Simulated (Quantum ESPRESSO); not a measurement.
# InP (F-43m): phonons by level of theory, part 2 of 4

Aim: how far do the phonons of InP (F-43m) hang on the functional and the potentials?

Quantum ESPRESSO 7.5; DFT LDA, scalar-relativistic, plane waves, PseudoDojo norm-conserving pseudopotentials.

So far. Step 2 (A probe with smearing): A gap of 0.48 eV opens on this mesh, so the crystal is taken as an insulator; the start stands at -1.4 GPa. Step 4 (Ground state): The cell stands at 0.0030 GPa, close enough for phonons.

The database entry behind the starting cell differs from later determinations by our own check (0.1 to 0.3 % short, probably kX units), so it need not match the best structure at ambient conditions.

### 5. Zone-centre response

At q = 0 one unit cell holds all displacements; symmetry groups them into irreducible representations that are solved one by one. The response to a field gives ε∞ and the Born charges, which polar modes need.

Input file ph.in:

```
phonons
&INPUTPH
  prefix = 'x'
  outdir = './tmp'
  fildyn = 'g.dyn'
  tr2_ph = 1.0d-18
  epsil  = .true.
/
0.000000000000 0.000000000000 0.000000000000
```

Started as:

```console
OMP_NUM_THREADS=1 mpirun -n 4 ph.x -nk 4 -in ph.in > ph.out
```

What it wrote:

```text
[banners, grids, parts of the stress and lines that vanish by symmetry left out]
[banner, memory and clock lines left out]
Program PHONON v.7.5

     ./tmp/x.save/

     IMPORTANT: XC functional enforced from input :
     Exchange-correlation= PW
                           (   1   4   0   0   0   0   0)
     Any further DFT definition will be discarded
     Please, verify this is what you really want

     G-vector sticks info

     Reading collected, re-writing distributed wavefunctions in ./tmp/

     Number and degeneracy of irreps per q-point
       N         xq(1)         xq(2)         xq(3)   N irreps
       1   0.000000000   0.000000000   0.000000000       2
        3   3

     Calculation of q =    0.0000000   0.0000000   0.0000000

     phonons

     bravais-lattice index     =            0
     lattice parameter (alat)  =       7.7804  a.u.
     unit-cell volume          =     333.0308 (a.u.)^3
     number of atoms/cell      =            2
     number of atomic types    =            2
     kinetic-energy cut-off    =      70.0000  Ry
     charge density cut-off    =     280.0000  Ry
     convergence threshold     =      1.0E-18
     beta                      =       0.7000
     number of iterations used =            4
     Exchange-correlation= PW
                           (   1   4   0   0   0   0   0)

     celldm(1)=    7.78036  celldm(2)=    0.00000  celldm(3)=    0.00000
     celldm(4)=    0.00000  celldm(5)=    0.00000  celldm(6)=    0.00000

     crystal axes: (cart. coord. in units of alat)
               a(1) = ( -0.7071  0.0000  0.7071 )
               a(2) = (  0.0000  0.7071  0.7071 )
               a(3) = ( -0.7071  0.7071  0.0000 )

     reciprocal axes: (cart. coord. in units 2 pi/alat)
               b(1) = ( -0.7071 -0.7071  0.7071 )
               b(2) = (  0.7071  0.7071  0.7071 )
               b(3) = ( -0.7071  0.7071 -0.7071 )

     Atoms inside the unit cell:

     Cartesian axes

     site n.  atom      mass           positions (alat units)
        1  In    114.8180   tau(    1) = (    0.00000    0.00000    0.00000  )
        2  P      30.9738   tau(    2) = (   -0.35355    0.35355    0.35355  )

     Computing dynamical matrix for
                    q = (   0.0000000   0.0000000   0.0000000 )

     25 Sym.Ops. (with q -> -q+G )

     G cutoff =  429.3366  (  26301 G-vectors)     FFT grid: ( 45, 45, 45)
     number of k points=    72
                       cart. coord. in units 2pi/alat
        k(    1) = (   0.0000000   0.0000000   0.0000000), wk =   0.0011574
        k(    2) = (  -0.0589256   0.0589256  -0.0589256), wk =   0.0092593
        k(    3) = (  -0.1178511   0.1178511  -0.1178511), wk =   0.0092593
        [... further k-points left out ...]

     PseudoPot. # 1 for In read from file:
     ./pseudo/In.upf
     Pseudo is Norm-conserving + core correction, Zval = 13.0
     Using radial grid of 1894 points,  6 beta functions with:
                l(1) =   0
                l(2) =   0
                l(3) =   1
                l(4) =   1
                l(5) =   2
                l(6) =   2

     PseudoPot. # 2 for P  read from file:
     ./pseudo/P.upf
     Pseudo is Norm-conserving + core correction, Zval =  5.0
     Using radial grid of 1298 points,  6 beta functions with:
                l(1) =   0
                l(2) =   0
                l(3) =   1
                l(4) =   1
                l(5) =   2
                l(6) =   2

     Mode symmetry, T_d (-43m)  point group:

     Electric field:
     Dielectric constant
     Born effective charges as d Force / d E

     Atomic displacements:
     There are    2 irreducible representations

     Representation     1      3 modes -  To be done

     Representation     2      3 modes -  To be done

     Alpha used in Ewald sum =   2.8000

     Electric Fields Calculation

      iter #   1   av.it.:   8.6
      thresh= 1.000E-02 alpha_mix =  0.700 |ddv_scf|^2 =  1.848E-07

      iter #   2   av.it.:  15.7
      thresh= 4.299E-05 alpha_mix =  0.700 |ddv_scf|^2 =  1.802E-08

      iter #   3   av.it.:  15.8
      thresh= 1.342E-05 alpha_mix =  0.700 |ddv_scf|^2 =  2.637E-10

      iter #   4   av.it.:  16.3
      thresh= 1.624E-06 alpha_mix =  0.700 |ddv_scf|^2 =  4.242E-11

      iter #   5   av.it.:  15.7
      thresh= 6.513E-07 alpha_mix =  0.700 |ddv_scf|^2 =  8.166E-13

      iter #   6   av.it.:  15.3
      thresh= 9.037E-08 alpha_mix =  0.700 |ddv_scf|^2 =  1.115E-14

      iter #   7   av.it.:  15.6
      thresh= 1.056E-08 alpha_mix =  0.700 |ddv_scf|^2 =  2.369E-16

      iter #   8   av.it.:  15.9
      thresh= 1.539E-09 alpha_mix =  0.700 |ddv_scf|^2 =  4.441E-19

     End of electric fields calculation

          Dielectric constant in cartesian axis

          (      13.169903997      -0.000000000      -0.000000000 )
          (      -0.000000000      13.169903997      -0.000000000 )
          (      -0.000000000      -0.000000000      13.169903997 )

          Effective charges (d Force / dE) in cartesian axis without acoustic sum rule applied (asr)

           atom    1  In    Mean Z*:        2.46911
      Ex  (        2.46911        0.00000        0.00000 )
      Ey  (        0.00000        2.46911        0.00000 )
      Ez  (        0.00000       -0.00000        2.46911 )
           atom    2  P     Mean Z*:       -2.49186
      Ex  (       -2.49186       -0.00000       -0.00000 )
      Ey  (       -0.00000       -2.49186       -0.00000 )
      Ez  (       -0.00000       -0.00000       -2.49186 )

          Effective charges Sum: Mean:       -0.02274
             -0.02274       -0.00000       -0.00000
             -0.00000       -0.02274       -0.00000
              0.00000       -0.00000       -0.02274

          Effective charges (d Force / dE) in cartesian axis with asr applied:
           atom    1  In    Mean Z*:        2.48049
      E*x (        2.48049        0.00000        0.00000 )
      E*y (        0.00000        2.48049        0.00000 )
      E*z (        0.00000        0.00000        2.48049 )
           atom    2  P     Mean Z*:       -2.48049
      E*x (       -2.48049       -0.00000       -0.00000 )
      E*y (       -0.00000       -2.48049       -0.00000 )
      E*z (       -0.00000       -0.00000       -2.48049 )

     Representation #   1 modes #   1   2   3

     Self-consistent Calculation

      iter #   1   av.it.:   7.0
      thresh= 1.000E-02 alpha_mix =  0.700 |ddv_scf|^2 =  5.447E-08

      iter #   2   av.it.:  15.9
      thresh= 2.334E-05 alpha_mix =  0.700 |ddv_scf|^2 =  6.546E-09

      iter #   3   av.it.:  15.8
      thresh= 8.091E-06 alpha_mix =  0.700 |ddv_scf|^2 =  8.643E-11

      iter #   4   av.it.:  16.2
      thresh= 9.297E-07 alpha_mix =  0.700 |ddv_scf|^2 =  1.095E-11

      iter #   5   av.it.:  15.9
      thresh= 3.310E-07 alpha_mix =  0.700 |ddv_scf|^2 =  3.899E-14

      iter #   6   av.it.:  15.7
      thresh= 1.975E-08 alpha_mix =  0.700 |ddv_scf|^2 =  2.940E-16

[...]
End of self-consistent calculation

     Convergence has been achieved

     Representation #   2 modes #   4   5   6

     Self-consistent Calculation

[...]
iter #   3   av.it.:  16.1
      thresh= 7.661E-05 alpha_mix =  0.700 |ddv_scf|^2 =  4.239E-10

      iter #   4   av.it.:  16.2
      thresh= 2.059E-06 alpha_mix =  0.700 |ddv_scf|^2 =  7.946E-12

      iter #   5   av.it.:  15.4
      thresh= 2.819E-07 alpha_mix =  0.700 |ddv_scf|^2 =  7.438E-13

      iter #   6   av.it.:  16.0
      thresh= 8.624E-08 alpha_mix =  0.700 |ddv_scf|^2 =  3.707E-15

      iter #   7   av.it.:  15.5
      thresh= 6.089E-09 alpha_mix =  0.700 |ddv_scf|^2 =  1.097E-16

      iter #   8   av.it.:  16.0
      thresh= 1.048E-09 alpha_mix =  0.700 |ddv_scf|^2 =  1.701E-18

      iter #   9   av.it.:  15.7
      thresh= 1.304E-10 alpha_mix =  0.700 |ddv_scf|^2 =  6.960E-20

     End of self-consistent calculation

     Convergence has been achieved

     Number of q in the star =    1
     List of q in the star:
          1   0.000000000   0.000000000   0.000000000

          Dielectric constant in cartesian axis

          (      13.169903997      -0.000000000      -0.000000000 )
          (      -0.000000000      13.169903997      -0.000000000 )
          (      -0.000000000      -0.000000000      13.169903997 )

          Effective charges (d Force / dE) in cartesian axis without acoustic sum rule applied (asr)

           atom    1  In    Mean Z*:        2.46911
      Ex  (        2.46911        0.00000        0.00000 )
      Ey  (        0.00000        2.46911        0.00000 )
      Ez  (        0.00000       -0.00000        2.46911 )
           atom    2  P     Mean Z*:       -2.49186
      Ex  (       -2.49186       -0.00000       -0.00000 )
      Ey  (       -0.00000       -2.49186       -0.00000 )
      Ez  (       -0.00000       -0.00000       -2.49186 )

          Effective charges Sum: Mean:       -0.02274
             -0.02274       -0.00000       -0.00000
             -0.00000       -0.02274       -0.00000
              0.00000       -0.00000       -0.02274

          Effective charges (d Force / dE) in cartesian axis with asr applied:
           atom    1  In    Mean Z*:        2.48049
      E*x (        2.48049        0.00000        0.00000 )
      E*y (        0.00000        2.48049        0.00000 )
      E*z (        0.00000        0.00000        2.48049 )
           atom    2  P     Mean Z*:       -2.48049
      E*x (       -2.48049       -0.00000       -0.00000 )
      E*y (       -0.00000       -2.48049       -0.00000 )
      E*z (       -0.00000       -0.00000       -2.48049 )

     Diagonalizing the dynamical matrix

     q = (    0.000000000   0.000000000   0.000000000 )

 **************************************************************************
     freq (    1) =      -0.019122 [THz] =      -0.637849 [cm-1]
     freq (    2) =      -0.019122 [THz] =      -0.637849 [cm-1]
     freq (    3) =      -0.019122 [THz] =      -0.637849 [cm-1]
     freq (    4) =       9.119537 [THz] =     304.195003 [cm-1]
     freq (    5) =       9.119537 [THz] =     304.195003 [cm-1]
     freq (    6) =       9.119537 [THz] =     304.195003 [cm-1]
 **************************************************************************

     Mode symmetry, T_d (-43m)  point group:

     freq (   1-   3) =         -0.6  [cm-1]   --> T_2  G_15 P_4   I+R
     freq (   4-   6) =        304.2  [cm-1]   --> T_2  G_15 P_4   I+R
```

Wall time 4.6 min (4 MPI ranks of Intel Xeon Platinum 8488C (Sapphire Rapids), shared host); 18 min of CPU time.

Read from the output:

| Property | Result |
| --- | --- |
| miss of the charge sum rule | 0.02275 e |
| largest acoustic frequency at the zone centre before the sum rule | -0.64 cm⁻¹ |
| highest optical zone-centre mode (no LO-TO term) | 304.2 cm⁻¹ |
| lowest optical zone-centre mode | 304.2 cm⁻¹ |
| mean high-frequency dielectric constant | 13.17 |
| largest Born charge in size (third of the trace) | 2.492 e |

Born charge (rows field, columns displacement), before the sum rule (e), principal values of the symmetric part by kind of site:

| atom | atoms with these values | low | middle | high | mean |
| --- | --- | --- | --- | --- | --- |
| In1 | 1 | 2.47 | 2.47 | 2.47 | 2.47 |
| P2 | 1 | -2.49 | -2.49 | -2.49 | -2.49 |

In full for P2:

```
-2.49  0.00  0.00
 0.00 -2.49  0.00
 0.00  0.00 -2.49
```

High-frequency dielectric tensor:

```
13.17  0.00  0.00
 0.00 13.17  0.00
 0.00  0.00 13.17
```

The acoustic modes at Γ come out as far as 0.6 cm⁻¹ from zero, where they should vanish, a small numerical error; the Born charges miss their sum rule by 0.023 e, which is fair.

### 6. Zone-centre analysis

A rigid shift of the crystal must cost nothing, but grids and finite bases break this; the acoustic sum rule is imposed before the matrix is diagonalised again. With Born charges the intensities follow, and the static dielectric tensor.

Input file dynmat.in:

```
&INPUT
  fildyn = 'g.dyn'
  asr    = 'simple'
  fileig = 'dynmat.eig'
  lperm  = .true.
/
```

Started as:

```console
dynmat.x -in dynmat.in > dynmat.out
```

What it wrote:

```text
[banner, memory and clock lines left out]
Program DYNMAT v.7.5

     Reading Dynamical Matrix from file g.dyn
     ...Force constants read
     ...epsilon and Z* read
     A direction for q was not specified:TO-LO splitting will be absent

     Polarizability (A^3 units)
     multiply by 0.197760 for Clausius-Mossotti correction
        47.793091   -0.000000   -0.000000
        -0.000000   47.793091   -0.000000
        -0.000000   -0.000000   47.793091

     IR activities are in (D/A)^2/amu units

# mode   [cm-1]    [THz]      IR
    1     -0.00   -0.0000    0.0000
    2     -0.00   -0.0000    0.0000
    3     -0.00   -0.0000    0.0000
    4    304.19    9.1195    5.8193
    5    304.19    9.1195    5.8193
    6    304.19    9.1195    5.8193

Electronic dielectric permittivity tensor (relative, adimensional)
        13.169904   -0.000000   -0.000000
        -0.000000   13.169904   -0.000000
        -0.000000   -0.000000   13.169904

 ... with zone-center polar mode contributions
        15.887809    0.000000    0.000000
         0.000000   15.887809    0.000000
         0.000000    0.000000   15.887809
```

The job ended after 0.64 s (1 thread).

This step gave:

```yaml
mean_static_dielectric_constant: 15.89
```

Unit eigenvectors of the mass-weighted matrix after the sum rule; no LO-TO term. Modes at Γ, with each element's share of the kinetic energy:

| mode | frequency (cm⁻¹) | symmetry | In % | P % |
| --- | --- | --- | --- | --- |
| 1 | 0.0 | acoustic | 79 | 21 |
| 2 | 0.0 | acoustic | 79 | 21 |
| 3 | 0.0 | acoustic | 79 | 21 |
| 4 | 304.2 | T2 | 21 | 79 |
| 5 | 304.2 | T2 | 21 | 79 |
| 6 | 304.2 | T2 | 21 | 79 |

Displacements in mode 5 (304.2 cm⁻¹), the largest set to 1:
```
In1  0.01 -0.03 -0.27
P2  -0.03  0.12  1.00
```

Degenerate modes summed, no LO-TO term. Infrared lines, with heights relative to the strongest:

| position (cm⁻¹) | lines merged | label | IR intensity, relative |
| --- | --- | --- | --- |
| 304 | 3 | T2 | 100 |

Static dielectric tensor (ions relaxed, fixed cell):

```
15.89  0.00  0.00
 0.00 15.89  0.00
 0.00  0.00 15.89
```

The rule moves no optical mode by more than 0.1 cm⁻¹.

### 7. The LO-TO splitting (1 0 0)

A longitudinal polar mode sets up a macroscopic field that stiffens it; the term hangs on the direction from which q goes to zero.

Input file dynmat.in:

```
&INPUT
  fildyn = 'g.dyn'
  asr    = 'simple'
  fileig = 'dynmat.eig'
  q(1)   = 1.0
  q(2)   = 0.0
  q(3)   = 0.0
/
```

Started as:

```console
dynmat.x -in dynmat.in > dynmat.out
```

What it wrote:

```text
[banner, memory and clock lines left out]
Program DYNMAT v.7.5

     Reading Dynamical Matrix from file g.dyn
     ...Force constants read
     ...epsilon and Z* read

     Polarizability (A^3 units)
     multiply by 0.197760 for Clausius-Mossotti correction
        47.793091   -0.000000   -0.000000
        -0.000000   47.793091   -0.000000
        -0.000000   -0.000000   47.793091

     IR activities are in (D/A)^2/amu units

# mode   [cm-1]    [THz]      IR
    1     -0.00   -0.0000    0.0000
    2     -0.00   -0.0000    0.0000
    3      0.00    0.0000    0.0000
    4    304.19    9.1195    5.8193
    5    304.19    9.1195    5.8193
    6    334.11   10.0164    5.8193
```

Elapsed: 0.66 s, on 1 thread.

Numbers from this step:

| Item | Value |
| --- | --- |
| highest mode moved by the LO-TO term | 334.1 cm⁻¹ |

Zone-centre frequencies as printed; negative means imaginary. Modes:

| mode | frequency (cm⁻¹) |
| --- | --- |
| 1 | 0 |
| 2 | 0 |
| 3 | 0 |
| 4 | 304.2 |
| 5 | 304.2 |
| 6 | 334.1 |

The field moves one mode, from 304 to 334 cm⁻¹; the others stay.

### 8. Relaxing the cell and atoms, PBE, PseudoDojo NC

Each level has its own equilibrium cell, and frequencies belong to that cell.

The potential files change with the level, under the same file names as before.

This step: DFT PBE, scalar-relativistic, plane waves, PseudoDojo norm-conserving pseudopotentials (Quantum ESPRESSO 7.5).

Input file relax.in:

```
&CONTROL
  calculation   = 'vc-relax'
  prefix        = 'x'
  outdir        = './tmp'
  pseudo_dir    = './pseudo'
  tprnfor       = .true.
  tstress       = .true.
  forc_conv_thr = 2.0d-05
  etot_conv_thr = 1.0d-07
  nstep         = 40
/
&SYSTEM
  ibrav       = 0
  nat         = 2
  ntyp        = 2
  ecutwfc     = 84
  occupations = 'fixed'
  nbnd        = 11
/
&ELECTRONS
  conv_thr         = 1.0d-11
  mixing_beta      = 0.7
  electron_maxstep = 100
/
&IONS
/
&CELL
  press_conv_thr = 0.2
/
ATOMIC_SPECIES
 In    114.8180  In.upf
 P      30.9738  P.upf
CELL_PARAMETERS angstrom
    -2.911293194    0.000000000    2.911293194
     0.000000000    2.911293194    2.911293194
    -2.911293194    2.911293194    0.000000000
ATOMIC_POSITIONS crystal
 In     0.000000000   0.000000000   0.000000000
 P      0.250000000   0.250000000   0.250000000
K_POINTS automatic
 8 8 8 0 0 0
```

Started as:

```console
OMP_NUM_THREADS=1 mpirun -n 4 pw.x -nk 4 -in relax.in > relax.out
```

What it wrote:

```text
[banners, grids, parts of the stress and lines that vanish by symmetry left out]
[banner, memory and clock lines left out]
Program PWSCF v.7.5

[...]
kinetic-energy cutoff     =      84.0000  Ry
     charge density cutoff     =     336.0000  Ry
     scf convergence threshold =      1.0E-11
[...]
energy convergence thresh.=      1.0E-07
     force convergence thresh. =      2.0E-05
     press convergence thresh. =      2.0E-01
     Exchange-correlation= PBE
                           (   1   4   3   4   0   0   0)
[...]
24 Sym. Ops. (no inversion) found
[...]
number of k points=    29
[...]
End of self-consistent calculation
[...]
highest occupied, lowest unoccupied level (ev):     7.3981    8.2176
!    total energy              =    -146.78562162 Ry
[...]
convergence has been achieved in  10 iterations
[...]
charge density cutoff     =     336.0000  Ry
     scf convergence threshold =      1.0E-13
[...]
press convergence thresh. =      2.0E-01
     Exchange-correlation= PBE
                           (   1   4   3   4   0   0   0)
[...]
24 Sym. Ops. (no inversion) found
[...]
number of k points=    29
[...]
c_bands:  1 eigenvalues not converged
     c_bands:  1 eigenvalues not converged
[...]
End of self-consistent calculation
[...]
highest occupied, lowest unoccupied level (ev):     6.5094    6.9423
!    total energy              =    -146.78945667 Ry
[...]
convergence has been achieved in  13 iterations
[...]
atom    1 type  1   force =     0.00000000    0.00000000   -0.00000000
     atom    2 type  2   force =    -0.00000000   -0.00000000   -0.00000000
     Total force =     0.000000     Total SCF correction =     0.000000
[...]
total   stress  (Ry/bohr**3)                   (kbar)     P=        0.05
[...]
XML data file, charge density, pseudopotentials, collected wavefunctions
```

The job ended after 36 s (4 MPI ranks).

The steps of the relaxation:

| step | energy less that of the first step (eV) | largest force (eV/Å) | pressure (GPa) | volume (Å³) |
| --- | --- | --- | --- | --- |
| 1 | 0.0000 | 0.0000 | 4.95 | 49.35 |
| 2 | -0.0310 | 0.0000 | 3.00 | 50.61 |
| 3 | -0.0488 | 0.0000 | 1.11 | 52.01 |
| 4 | -0.0520 | 0.0000 | 0.08 | 52.88 |
| 5 | -0.0521 | 0.0000 | 0.00 | 52.95 |
| 6 | -0.0521 | 0.0000 | 0.00 | 52.95 |
| 7 | -0.0522 | 0.0000 | 0.01 | 52.95 |

| conventional cell, symmetrised | before | after | change |
| --- | --- | --- | --- |
| a (Å) | 5.823 | 5.961 | +2.4 % |
| b (Å) | 5.823 | 5.961 | +2.4 % |
| c (Å) | 5.823 | 5.961 | +2.4 % |
| volume (Å³/atom) | 24.68 | 26.48 | +7.3 % |

The relaxed structure:

```
CELL_PARAMETERS angstrom
-2.98044 0.00000 2.98044
0.00000 2.98044 2.98044
-2.98044 2.98044 0.00000
ATOMIC_POSITIONS crystal
In 0.00000 0.00000 0.00000
P 0.25000 0.25000 0.25000
```

This step gave:

```
volume per atom   : 26.48 Å³
pressure          : 0.005 GPa
gap on the k-mesh : 0.4329 eV
```

The volume changes by +7.3 % from the cell with which this run began.

(Continued in part 3 of 4.)

[Host names and launcher messages were left out of these logs when they were recorded.]

[Logs are printed without paths, hosts, clocks, repeated set-up lines and the standing remarks that a program may print on its own settings, such as how far it seeks lower states.]

[Hosts, paths, dates, database ids (printed as entryN), source tags and the programs' standing remarks are cut or masked in the printed files.]
